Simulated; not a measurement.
Records of electronic-structure calculations. Some values are withheld and marked by numbers in brackets.

**YB4Mo (Pbam) (144 atoms) in motion**

The cell holds 144 atoms: 24 Y, 96 B and 24 Mo. Cell: a = 12.032 Å, b = 11.650 Å, c = 10.794 Å, α = 90.0°, β = 90.0°, γ = 90.0°. It derives from YB4Mo (Pbam), repeated 2×1×3. YB4Mo, space group Pbam, structure from the Crystallography Open Database, 2 x 1 x 3 conventional cells; positions as listed.

| Quantity | Value |
| --- | --- |
| method | Kohn-Sham DFT, LDA, PAW (set soft_2), plane waves |
| program | unnamed code |
| settings of one run | cutoff 420 eV, 1×1×1 k-mesh, Fermi-Dirac occupations, smearing width 0.025 eV, threads 4, repeats 1×1×1 |
| cost | 3 runs, 34 min in all on 4 threads of Arm Neoverse V1, shared host (the runs of this entry) |
| notes | One k-point samples the zone, so gaps and level spacings can miss the band edges. The run spans 0.13 ps, too short for its means to be equilibrium values. The pressure of -3.4 GPa is that of one thermal frame at a volume set beforehand, without the kinetic term. Only the Γ point is sampled, in a cell whose shortest periodic width is 11 Å, which is coarse for a cell with partly filled levels. |
| mean temperature, second half | [1] |
| temperature swing, second half | 92.32 K |
| slope of the conserved energy against time, by least squares | 0.0376 meV/atom/ps |
| free energy per atom | -1531.8583 eV/atom |
| density | 6.008 g/cm³ |
| pressure | -3.351 GPa |
| r.m.s. force component | 0.9767 eV/Å |
| wall time of the 3 DFT runs | 34 min |

Fill in the bracketed values.

[1] mean temperature, second half (YB4Mo (Pbam)): 521.3 K. Over the second half of 134 fs the temperature averages 521 K with swings of 92 K r.m.s. The conserved energy stays within 0.46 meV/atom, peak to peak.

[Hosts, paths, dates, database ids (printed as entryN), source tags and the programs' standing remarks are cut or masked in the printed files.]
